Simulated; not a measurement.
# The (100) face of CsCl-type ZnCu (8-atom slab): surface electronic structure

Aim: the bands that angle-resolved photoemission would see on the (100) face of CsCl-type ZnCu (8-atom slab), and the vacuum level.

Method: DFT, PBE, plane-wave PAW, default files, scalar-relativistic, in the first sound run; inputs show where later runs differ.

Report form: the programs' logs are mostly left out.

## 1. The structure

It takes space group Pm-3m (No. 221, cubic). The conventional cell has a = 2.945 Å, b = 2.945 Å, c = 2.945 Å, α = 90.00°, β = 90.00°, γ = 90.00°. Nearest to Zn lie 8 Cu at 2.55 Å. Nearest to Cu lie 8 Zn at 2.55 Å. Farther neighbours are not listed.

## 2. The crystal that the slab is cut from

The crystal itself, as given and without relaxation, is the reference for what the surface changes.

Input file input.yaml:

```yaml
crystal:
  lattice:
    - [2.945, 0.0, 0.0]
    - [0.0, 2.945, 0.0]
    - [0.0, 0.0, 2.945]
  atoms:
    - { symbol: Zn, position: [0.5, 0.5, 0.5] }
    - { symbol: Cu, position: [0.0, 0.0, 0.0] }
kpoints:
  mp_grid: { grid: [14, 14, 14] }
scf:
  occupations: { method: fermi_dirac, width: 0.05 }
  n_extra_bands: 12
hamiltonian:
  xc: pbe
  pseudopotentials: { kind: paw }
output:
  forces: true
  stress: true
  dos:
    projected: true
    de: 0.05
    e_range: [-30, 12]
    nscf_kmesh: { grid: [18, 18, 18] }
```

Run with:

```console
dft run input.yaml --threads 4 --pin off --max-ram 14336MiB --backend cpu --events-out ev --progress --plain --runs-dir out
```

It took 2.4 s on 4 threads of Arm Neoverse V2, shared host; peak memory 0.37 GiB; 8.6 s of CPU time.

This step gave:

```
free energy                                    : -9944.3866 eV
energy at zero smearing                        : -9944.3851 eV
smearing term TS                               : 0.002880 eV
Fermi energy                                   : 14.53 eV
symmetry operations                            : 48
pressure                                       : 2.257 GPa
zero of energy                                 : Fermi level
share of occupied states in no projected shell : 0.0311 of the occupied states in the window
DOS at the Fermi level                         : 0.5062 states/eV/cell
```

Recipe: projected DOS times atomic cross section and asymmetry factor (unpolarised light, 90° from the beam), occupied states only, Fermi edge at 300 K, a Lorentzian width of 0.05 eV growing by 0.08 eV per eV of binding energy, and a resolution of 0.2 eV. Curves are cut 10 eV under the photon energy, above any shell that the free atom's threshold puts out of reach, or at the lower edge of the window: 11.2 eV at 21.2 eV, 11.8 eV at 100 eV, 11.8 eV at 150 eV, 11.8 eV at 1486.7 eV and 11.8 eV at 5414.7 eV. Matrix elements of the solid and inelastic losses aren't modelled, nor non-dipole terms, which matter above 3 keV.

Share of each shell in the spectrum's area (%), by photon energy:

```tsv
shell	21.2 eV	100 eV	150 eV	1486.7 eV	5414.7 eV
Zn 4s	0.3	0.3	0.3	3.0	21.3
Zn 3d	34.1	51.4	53.4	55.2	37.5
Cu 4s	0.4	0.2	0.2	2.1	14.9
Cu 3d	64.4	48.1	46.1	39.3	25.5
```

Cross sections used, in Mb an electron:

```tsv
shell	21.2 eV	100 eV	150 eV	1486.7 eV	5414.7 eV
Zn 4s	0.018	0.026	0.016	4.0e-4	2.8e-5
Zn 3d	0.39	0.78	0.51	0.0011	8.0e-6
Cu 4s	0.027	0.018	0.011	2.8e-4	1.9e-5
Cu 3d	0.80	0.72	0.44	8.0e-4	5.5e-6
```

At the Fermi level the DOS is 0.51 states/eV a cell.

## 3. Relaxation

System of this step: ZnCu. The cell holds 8 atoms: 4 Cu and 4 Zn. Its edges and angles: a = 2.945 Å, b = 2.945 Å, c = 26.308 Å, α = 90.0°, β = 90.0°, γ = 90.0°. It derives from ZnCu. How the cell was made: stoichiometric; faces unlike. Regions: L1, 1 atom (1 Cu); L2, 1 atom (1 Zn); L3, 1 atom (1 Cu); mid, 2 atoms (1 Zn and 1 Cu); rest, 3 atoms (2 Zn and 1 Cu). Vacuum lies along c.

Levels and vacuum steps follow bond lengths, so the atoms are relaxed first. 3 atoms are held to stand for the bulk. A dipole correction cancels the field between unlike faces.

Input file input.yaml:

```yaml
crystal:
  lattice:
    - [2.945, 0.0, 0.0]
    - [0.0, 2.945, 0.0]
    - [0.0, 0.0, 26.3075]
  atoms:
    - { symbol: Cu, position: [1.0, 1.0, 0.69590421] }
    - { symbol: Zn, position: [0.5, 0.5, 0.639931578] }
    - { symbol: Cu, position: [1.0, 1.0, 0.583958947] }
    - { symbol: Zn, position: [0.5, 0.5, 0.527986316] }
    - { symbol: Cu, position: [1.0, 1.0, 0.472013684] }
    - { symbol: Zn, position: [0.5, 0.5, 0.416041053] }
    - { symbol: Cu, position: [1.0, 1.0, 0.360068422] }
    - { symbol: Zn, position: [0.5, 0.5, 0.30409579] }
kpoints:
  mp_grid: { grid: [10, 10, 1] }
scf:
  occupations: { method: fermi_dirac, width: 0.05 }
  n_extra_bands: 8
hamiltonian:
  xc: pbe
  pseudopotentials: { kind: paw }
output:
  forces: true
  write_potential: true
  volumetric_format: []
efield:
  axis: 3
  dipole_correction: true
relax:
  f_tol: 0.03
  max_steps: 45
  constraints: [{ sites: [5, 6, 7] }]
```

Wall time 33 s (4 threads); peak memory 0.79 GiB.

Step by step:

```tsv
step	energy less that of the first step (eV)	largest force component (eV/Å)
1	0.0000	0.5508
2	-0.0220	0.3426
3	-0.0353	0.0110
4	-0.0353	0.0107
```

The run keeps the 8 symmetry operations that it works with, so distortions that break them were not tested.

The atoms that moved most (Å):

```tsv
atom	dx	dy	dz	length
Zn2	0.000	0.000	0.198	0.198
Cu3	0.000	0.000	0.105	0.105
Cu1	0.000	0.000	0.102	0.102
Zn4	0.000	0.000	0.085	0.085
Cu5	0.000	0.000	0.062	0.062
```

This step gave:

- free energy: -39776.0975 eV
- energy at zero smearing: -39776.0881 eV
- smearing term TS: 0.01875 eV
- Fermi energy: 4.254 eV
- symmetry operations: 8
- work function, upper face: 4.382 eV
- work function, lower face: 3.891 eV

The relaxation ends 4.4 meV an atom lower, with a largest force component of 0.011 eV/Å on the free atoms.

## 4. Layer-resolved bands, DOS and potential

The main run: bands along the zone's path, each state's share in the top and middle regions, the DOS and the planar potential.

Input file input.yaml:

```yaml
crystal:
  lattice:
    - [2.945, 0.0, 0.0]
    - [0.0, 2.945, 0.0]
    - [0.0, 0.0, 26.3075]
  atoms:
    - { symbol: Cu, position: [1.0, 1.0, 0.6997825874] }
    - { symbol: Zn, position: [0.5, 0.5, 0.6474560027] }
    - { symbol: Cu, position: [1.0, 1.0, 0.5879651593] }
    - { symbol: Zn, position: [0.5, 0.5, 0.5311991647] }
    - { symbol: Cu, position: [1.0, 1.0, 0.4743592224] }
    - { symbol: Zn, position: [0.5, 0.5, 0.416041053] }
    - { symbol: Cu, position: [1.0, 1.0, 0.360068422] }
    - { symbol: Zn, position: [0.5, 0.5, 0.30409579] }
kpoints:
  mp_grid: { grid: [12, 12, 1] }
scf:
  occupations: { method: fermi_dirac, width: 0.05 }
  n_extra_bands: 8
hamiltonian:
  xc: pbe
  pseudopotentials: { kind: paw }
output:
  forces: true
  write_potential: true
  volumetric_format: []
  dos:
    projected: true
    de: 0.05
    e_range: [-30, 12]
    method: { smearing: { sigma: 0.15, scheme: gaussian } }
  eigenstates:
    kpoints:
      - [0.5, 0.5, 0.0]
      - [0.475, 0.475, 0.0]
      - [0.45, 0.45, 0.0]
      - [0.425, 0.425, 0.0]
      - [0.4, 0.4, 0.0]
      - [0.375, 0.375, 0.0]
      # [... 40 more points ...]
      - [0.5, 0.42857143, 0.0]
      - [0.5, 0.46428571, 0.0]
    e_range: [-8.0, 4.0]
    unfold:
      supercell_matrix: [[1, 0, 0], [0, 1, 0], [0, 0, 1]]
      layers:
        axis: 3
        edges: [0.152048, 0.388055, 0.419866, 0.584012, 0.61771, 0.85183]
efield:
  axis: 3
  dipole_correction: true
```

Wall time 41 s (4 threads); peak memory 1 GiB.

This step gave:

- free energy: -39776.0698 eV
- energy at zero smearing: -39776.0591 eV
- smearing term TS: 0.02144 eV
- Fermi energy: 4.266 eV
- share of occupied states in no projected shell: 0.0285 of the occupied states in the window
- DOS at the Fermi level: 2.519 states/eV/cell
- work function, upper face: 4.338 eV
- work function, lower face: 3.881 eV

A(k,E), total over k along the path and E. Zero: Fermi level.

Ten even steps from '_' (0.1 eV⁻¹) to '@' (21.4 eV⁻¹), each cell a mean:
```
......__......__________________..____________________......
::........__..__________________________________________::::
......____________________________________________________..
..________________________________________________________..
____________________________________________________..__..__
____..__..__________________________________________________
..____..____________________________..____________________..
________________________________________________________..__
....__________________________________....__............__..
..____________________________________......................
..::::::............::::::::::::......::::----::::::::::....
================------------------------====--====------====
::::--==++********************************++++======----::::
::--------============================--::::--------::--::::
----::::..____..________________..................::--------
::::::..______________________________........::::::::::::::
______..________________________________..::::::::..________
________..__________________________________________________
____________________________________________________________
......____........______________........______________......
==++++******######%%%%%%%%%%%%%%%%%%##********++++****++++==
%%%%%%@@@@@@@@@@%%####******############%%%%@@@@@@@@%%%%%%%%
```
Columns: k along the path (Å⁻¹) from 0 to 3.64; rows upwards: E (eV) from -7.7 to 3.18.

A(k,E), top over k along the path and E. Zero: Fermi level.

Ten even steps from '0' (0.0 eV⁻¹) to '9' (5.9 eV⁻¹), each cell a mean:
```
111011000000000010000000001011
100110000000000001000000110011
001000000000000000111111000000
110000000000000000000000000001
000000000000000000000000001010
001000000000000000000000010000
110000000000000000100000100101
000000000000000000010001011010
000000000000000000012221111100
111000001000100011102222111011
445543223567776654454443334544
333468997543334457755666664333
222333233444444433222222233222
433111000000000011110000011334
111000000000000000010000011111
001000000000000000001112211000
000000000000000000001111000000
000000000000000000000000000000
000000000011011000000000000000
211001011000000011110000000112
445666777889898878876665566544
777777776554445566566778877777
```
Columns: k along the path (Å⁻¹) from 0 to 3.64; rows upwards: E (eV) from -7.7 to 3.18.

A(k,E), middle over k along the path and E. Zero: Fermi level.

Ten even steps from '0' (0.0 eV⁻¹) to '9' (8.0 eV⁻¹), each cell a mean:
```
110011100000000000000100000111
211110000000000000000000000022
111000000000000000000000000011
100000000000000000000000000001
000000000000000000000000000010
000010000000000000000000000000
000100000000000000000000000000
001000000000000000000000000000
110000000000000000010000110001
000000000000000000011111111110
000000000000000000001222111100
444432122233433322233332233444
222357777665556667776664443222
222344545544444544432234322222
433210010000000011111111123344
222100000000000000011111222222
001100000000000000001222211000
000000000000000000000110000000
000010000000000000001000000000
110001000000000000010000000011
344455555677777766655444344443
888889998776666777778899998888
```
Columns: k along the path (Å⁻¹) from 0 to 3.64; rows upwards: E (eV) from -7.7 to 3.18.

A(k,E), bottom over k along the path and E. Zero: Fermi level.

Ten even steps from '0' (0.0 eV⁻¹) to '9' (5.5 eV⁻¹), each cell a mean:
```
111111100000000010000000000111
211110100000000000000000000022
211000000000000000000000000012
110000000000000001000000110101
000100000000000000110001101010
001010000001010000002210000000
110100000000000000100000000001
000000000000000000100000100010
110000000010001000010001001101
000000000000000000012211111110
000000000000000000001222211000
333211111111111111111212221233
234566667777778888877654334432
223455666555455555543334553222
332210011111111111112222223333
222111000011011100012222222222
001100100000000000101111110000
000000000000000000000000000000
000000000000000000000000000000
211001111000000011110000000112
556778999999999999988887777655
999987667776667766677778888999
```
Columns: k along the path (Å⁻¹) from 0 to 3.64; rows upwards: E (eV) from -7.7 to 3.18.

Peaks of A(k,E) at the labelled points: for each region the eleven nearest the zero at most, each over 6 % of that point's highest, and the highest may be left out; weight and spread sum the levels within three half widths or 0.3 eV, so near peaks share levels. Peaks of the spectral function, the first 40 of 126 rows:

```tsv
point	weight on	E (eV)	A (1/eV)	weight near the peak	rms spread of levels (eV)
M	total	-2.7	11.48	5	0.141
M	total	-2.38	10.5	5	0.158
M	total	-2.14	5.687	3	0.112
M	total	-1.8	4.771	1	0
M	total	-1.22	8.277	2	0
M	total	-0.08	8.075	2	0
M	total	1.38	8.239	2	0
M	total	1.86	4.838	2	0.134
M	total	2.14	5.74	3	0.168
M	total	2.24	5.732	2	0.068
M	total	2.62	8.367	2	0.011
M	top	-3.5	4.359	1.472	0.08
M	top	-3.34	2.981	1.508	0.088
M	top	-2.72	4.954	1.359	0.068
M	top	-2.14	3.691	0.841	0.013
M	top	-1.8	4.237	1	0
M	top	-1.22	1.245	0.277	0
M	top	-0.08	2.418	0.6	0
M	top	1.38	2.654	0.659	0
M	top	2.12	0.706	0.208	0.091
M	top	2.62	2.292	0.565	0.011
M	top	3.18	2.327	0.787	0.066
M	middle	-3.2	3.203	1.532	0.127
M	middle	-2.94	1.57	1.207	0.216
M	middle	-2.62	3.805	2.362	0.145
M	middle	-2.38	5.466	1.926	0.12
M	middle	-1.22	3.589	0.882	0
M	middle	-0.08	1.999	0.49	0
M	middle	1.38	2.813	0.68	0
M	middle	1.86	1.901	0.76	0.134
M	middle	2.26	3.047	0.987	0.065
M	middle	2.62	2.233	0.506	0.011
M	middle	3.18	3.295	1.061	0.064
M	bottom	-3.82	3.226	1.173	0.136
M	bottom	-3.32	2.701	0.818	0.069
M	bottom	-2.94	2.23	0.805	0.152
M	bottom	-2.54	4.568	1.318	0.055
M	bottom	-1.22	2.073	0.507	0
M	bottom	-0.08	2.371	0.589	0
M	bottom	1.38	2.181	0.525	0
```

The DOS has structure finer than the step of the table below, so its rows give means over 1 eV, whole bins alone (the curve runs from -11.8 to 2.98 eV). Peaks (eV: height): total -7.2: 56.5, -2.8: 30.0; Zn 3d -7.2: 54.7; Cu 3d -2.8: 28.5; Zn 4s -7.7: 0.938, -5.8: 0.876, -4.9: 1.44, -0.8: 0.645; Cu 4s -7.8: 1.21, -3.7: 0.767, -1.3: 0.940, 2.3: 0.781.

* holds the states left over by the projection beside any projected weight of its own, shared among the starred shells. Table of DOS by E, zero at the Fermi level; means over each step; values in states/eV/cell:

```tsv
E (eV)	total	Zn 3d	Cu 3d	Zn 4s	Cu 4s	Cu 4p*	Zn 4p*
-11	0	0	0	0	0	0	0
-10	0.167	5.8e-4	1.9e-4	0.0734	0.0916	4.5e-4	3.3e-4
-9	0.721	0.0280	0.00492	0.320	0.364	0.00277	0.00172
-8	11.7	9.85	0.277	0.727	0.772	0.0221	0.0183
-7	29.8	28.4	0.515	0.475	0.352	0.0377	0.0345
-6	1.87	0.410	0.222	0.649	0.545	0.0217	0.0193
-5	3.09	0.298	1.24	1.04	0.398	0.0559	0.0536
-4	8.04	0.291	6.46	0.438	0.558	0.144	0.142
-3	23.8	0.434	22.4	0.304	0.337	0.186	0.185
-2	8.57	0.101	7.20	0.394	0.563	0.157	0.156
-1	3.00	0.0403	0.861	0.487	0.724	0.445	0.444
0	2.35	0.0259	0.317	0.440	0.473	0.549	0.549
1	2.25	0.0179	0.151	0.499	0.364	0.607	0.607
2	2.32	0.0180	0.111	0.481	0.553	0.580	0.580
```

This run's widths, added to any smearing of the DOS itself: Gaussian 0.6 eV, Lorentzian 0.2 eV plus 0.08 an eV of depth. Intensity against binding energy, zero at the Fermi level; values in % of the maximum within 13 eV:

```tsv
binding energy (eV)	21.2 eV	60 eV	1486.7 eV	9251.7 eV
-1.0	1.27	1.35	1.11	2.19
-0.5	1.84	1.92	1.62	4.63
0.0	3.66	3.60	3.43	17.5
0.5	6.46	6.38	5.87	30.7
1.0	10.6	11.0	8.72	36.6
1.5	21.1	23.6	15.1	40.0
2.0	52.8	62.7	33.4	45.5
2.5	90.7	98.2	58.6	58.1
3.0	97.4	90.0	67.4	64.5
3.5	69.3	58.8	50.7	56.1
4.0	34.9	29.6	27.6	45.1
4.5	18.3	16.4	17.0	44.3
5.0	12.1	12.1	13.8	45.4
5.5	9.72	11.3	13.9	42.9
6.0	11.7	15.7	19.9	43.9
6.5	22.9	33.3	42.2	56.3
7.0	45.9	68.3	86.6	88.1
7.5	49.4	72.6	93.6	96.9
8.0	26.7	38.5	51.0	65.9
8.5	11.0	15.7	21.2	38.0
9.0	5.32	7.50	10.3	24.0
9.5	3.15	4.39	6.01	15.6
10.0	2.11	2.91	3.90	9.52
10.5	1.52	2.09	2.71	5.60
11.0	1.16	1.58	2.00	3.62
11.5	-	1.24	1.55	2.61
```

Maxima picked by a test of local sharpness, so broad peaks and shoulders can be missing; peaks within 0.45 eV of a curve's cut are left out. Valence peaks, by row:

```tsv
photon energy (eV)	binding energy (eV)	height (% of the maximum within 13 eV)	main shell	its share (%)
21.2	7.3	52.84	Zn 3d	93.81
21.2	2.85	100	Cu 3d	98.27
60	7.3	78.22	Zn 3d	96.32
60	2.65	100	Cu 3d	97.8
1487	7.3	100	Zn 3d	96.41
1487	2.9	68.06	Cu 3d	94.14
9252	7.35	100	Zn 3d	70.59
9252	4.85	45.74	Zn 4s	59.89
9252	2.95	64.74	Cu 3d	65.96
```

The planar mean, electrostatic potential oscillates, so the rows of the table below give means over windows of 1.46 Å about each position, cut where the curve ends. Its maxima inside the range that stand out by 2 % of the span (Å: eV): 8.8: -5.71, 10.2: -5.65, 11.7: -4.71, 13.3: -5.34, 14.8: -5.36, 16.2: -4.27, 17.7: -6.71. Its minima: 8.0: -9.41, 9.5: -11.1, 11.0: -9.64, 12.4: -10.8, 14.0: -9.55, 15.5: -10.9, 17.1: -9.60, 18.4: -10.4.

From the Fermi level. Table of planar mean, electrostatic potential by z; means over each step:

```tsv
z (Å)	planar mean, electrostatic potential (eV)
0.73	3.99
2.19	3.88
3.65	3.88
5.11	3.84
6.57	2.34
8.03	-7.10
9.49	-8.68
10.95	-7.60
12.41	-8.28
13.87	-7.59
15.33	-8.31
16.79	-7.35
18.25	-8.17
19.71	2.43
21.17	4.29
22.63	4.34
24.09	4.34
25.55	4.26
```

Shapes are the site's partial DOS without matrix elements, which overweights lines from ligand s bands. Intensity against emission energy less the core level's binding energy, zero at the Fermi level; read off at these points; values in % of the unpolarised maximum:

```tsv
emission energy less the core level's binding energy (eV)	Cu L-alpha	Zn L-alpha
-11.50	0.507	2.60
-11.00	0.584	3.34
-10.50	0.683	4.46
-10.00	0.816	6.25
-9.50	1.01	9.35
-9.00	1.30	15.4
-8.50	1.83	28.6
-8.00	2.83	57.6
-7.50	4.02	94.6
-7.32	4.25	99.8
-7.00	4.28	88.7
-6.50	4.41	49.1
-6.00	5.67	24.9
-5.50	8.46	14.5
-5.00	13.9	9.69
-4.50	23.4	7.09
-4.00	42.8	5.66
-3.50	77.5	5.02
-3.00	99.5	4.30
-2.92	99.8	4.17
-2.50	83.0	3.34
-2.00	48.1	2.41
-1.50	23.4	1.84
-1.00	13.0	1.50
-0.50	8.02	1.24
0.00	4.94	1.02
0.50	3.04	0.836
1.00	2.17	0.719
```

Window up to 3.0 eV. Shell moments, by row:

```tsv
element	shell	occupied states an atom	centre of occupied part (eV)	rms width of occupied part (eV)	centre up to the window's top (eV)	rms width up to the window's top (eV)
Cu	4s	1.247	-4.632	2.87	-3.294	3.639
Cu	4p*	0.3317	-2.107	1.893	0.01226	2.278
Cu	3d	9.833	-3.092	0.9696	-3.045	1.067
Zn	4s	1.291	-4.989	2.585	-3.589	3.551
Zn	3d	9.971	-7.196	0.7279	-7.185	0.7947
Zn	4p*	0.3276	-2.059	1.838	0.04339	2.237
```

Recipe: projected DOS times atomic cross section and asymmetry factor (unpolarised light, 54.7° from the beam), occupied states only, Fermi edge at 300 K, a Lorentzian width of 0.2 eV growing by 0.08 eV per eV of binding energy, and a resolution of 0.6 eV. Each atom is damped by exp[−depth/(λ cos θ)], θ = 0° from the normal, λ from the universal curve. Curves are cut 10 eV under the photon energy, above any shell that the free atom's threshold puts out of reach, or at the lower edge of the window: 11.2 eV at 21.2 eV, 11.8 eV at 60 eV, 11.8 eV at 1486.7 eV and 11.8 eV at 9251.7 eV. A star in tables and legends marks shells that hold the states left over by the projection (2.9 % of the filled ones), a stand-in for orbitals that the files don't project on. Matrix elements of the solid and inelastic losses aren't modelled, nor non-dipole terms, which matter above 3 keV.

How the area divides among the shells (%):

```tsv
shell	21.2 eV	60 eV	1486.7 eV	9251.7 eV
Cu 4s	0.3	0.2	1.9	22.0
Cu 3d	69.1	59.4	41.4	18.4
Zn 4s	0.2	0.2	2.5	32.2
Zn 3d	29.9	40.2	53.9	26.5
```

Cross sections used, in Mb an electron:

```tsv
shell	21.2 eV	60 eV	1486.7 eV	9251.7 eV
Cu 4s	0.027	0.028	2.8e-4	5.4e-6
Cu 3d	0.80	1.0	8.0e-4	5.7e-7
Zn 4s	0.018	0.040	4.0e-4	7.9e-6
Zn 3d	0.39	0.93	0.0011	8.4e-7
```

Regions along c: top from 16.3 to 22.4 Å, middle from 11.0 to 15.4 Å, bottom from 4.0 to 10.2 Å.

States with weight above 0.08 nearest the zero at Γ of the zone, within the window kept, -8.0 to 3.3 eV (levels that the program groups as degenerate share a row):

```tsv
E (eV)	weight, total	weight, top	weight, middle	weight, bottom
-2.81	1.00	0.00	0.01	0.98
-2.76	2.00	0.07	1.39	0.24
-2.68	1.00	0.01	0.49	0.01
-2.64	1.00	0.00	0.76	0.01
-2.23	2.00	1.90	0.05	0.00
-2.05	1.00	1.00	0.00	0.00
-1.93	1.00	0.53	0.24	0.09
-1.29	1.00	0.31	0.26	0.39
0.34	1.00	0.27	0.28	0.37
2.12	1.00	0.36	0.16	0.34
```

The largest force component on a free atom is 0.054 eV/Å, a little over the usual target of 0.03 eV/Å. The work function differs by 0.04 eV from that of the relaxation's coarser mesh, a measure of the mesh error. At the Fermi level the DOS is 2.52 states/eV a cell.

(Continued in part 2 of 2.)

[Logs are printed without paths, hosts, clocks, repeated set-up lines and the standing remarks that a program may print on its own settings, such as how far it seeks lower states.]

[Hosts, paths, dates, database ids (printed as entryN), source tags and the programs' standing remarks are cut or masked in the printed files.]

[Maps of the electrostatic potential energy from the program leave out the sawtooth potential of an applied field or a dipole correction, so their vacuum need not be flat; work functions include it.]
